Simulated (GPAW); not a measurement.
Consider Sn on a Se site (antisite) in SnSe.

```
Sn Se
1.0
     0.00000    6.02000    6.02000
     6.02000    0.00000    6.02000
     6.02000    6.02000    0.00000
Sn Se
9 7
Direct
  0.00039 0.99879 0.00112
  0.99706 0.00067 0.50329
  0.00132 0.49698 0.00191
  0.50254 0.00421 0.99861
  0.00096 0.50110 0.49935
  0.49881 0.00071 0.50128
  0.49420 0.49976 0.00568
  0.49961 0.50164 0.49885
  0.24838 0.24781 0.25242
  0.25008 0.24995 0.75009
  0.24984 0.74943 0.25033
  0.74968 0.24997 0.25034
  0.24977 0.74983 0.75048
  0.74990 0.24941 0.75025
  0.75009 0.74996 0.24993
  0.74920 0.74926 0.75157
```

Absorber: atom 9, with 4 Sn at 3.00 Å and 2 Sn at 3.01 Å (octahedral; the defect atom itself). Method: GPAW, LDA, excited-electron core hole (neutral cell), 16-atom cell with 8.5 Å between holes, 3×3×3 k points, dipole transitions, Gaussian full width 8.49 eV.

Where do the maxima of the Sn K edge fall?

Main maxima up to 22 eV above the zero (height): 5.4 eV (1.32). A K edge sees empty p states on the absorber. 

The Sn K spectrum (energy from the lowest empty level; intensity scaled to a mean of 1 over the first 20 eV):

```tsv
E (eV)	intensity
-2.0	0.30
-1.0	0.44
0.0	0.61
1.0	0.79
2.0	0.98
3.0	1.14
4.0	1.26
5.0	1.32
6.0	1.31
7.0	1.25
8.0	1.16
9.0	1.05
10.0	0.96
11.0	0.89
12.0	0.85
13.0	0.84
14.0	0.84
15.0	0.85
16.0	0.87
17.0	0.89
18.0	0.92
19.0	0.95
20.0	0.98
21.0	1.01
22.0	1.03
23.0	1.04
24.0	1.05
25.0	1.04
26.0	1.02
```

The script folds with a Gaussian, whereas the core hole's own line is a Lorentzian, so the onset is too steep and the first peak too high. The cell shows no gap over 0.35 eV; the host's own band filling, the defect's levels or the functional may be the cause. In so small a cell the defects form an ordered array, and no site is far from one. Lifetime broadening is put in by hand, and intensities beyond about 20 eV depend on it and on the partial waves.

What the underlying runs cost (GPAW, LDA, Sn9Se7, 16 atoms, k-mesh 3×3×3, cutoff 400 eV), all on 4 MPI ranks of Arm Neoverse V1, shared host:

| run | spectrum's k-mesh | empty bands | core hole | wall time |
| --- | --- | --- | --- | --- |
| SCF | – | – | – | 89 s |
| core-level spectrum | 3×3×3 | 204 | XCH | 6.3 min |

[Banner, clock and machine lines of the logs are left out without a mark of their own.]

[Logs are printed without paths, hosts, clocks, repeated set-up lines and the standing remarks that a program may print on its own settings, such as how far it seeks lower states.]

[Hosts, paths, dates, database ids (printed as entryN), source tags and the programs' standing remarks are cut or masked in the printed files.]

[Lists of maxima count a maximum above −3 eV only where it reaches 4 % of the highest in the window and stands out from its surroundings by 2 % of it (1.5 % where it reaches 55 %); shoulders and weaker maxima are passed over, and of the rest the first, up to two pre-edge ones and the few strongest are named.]
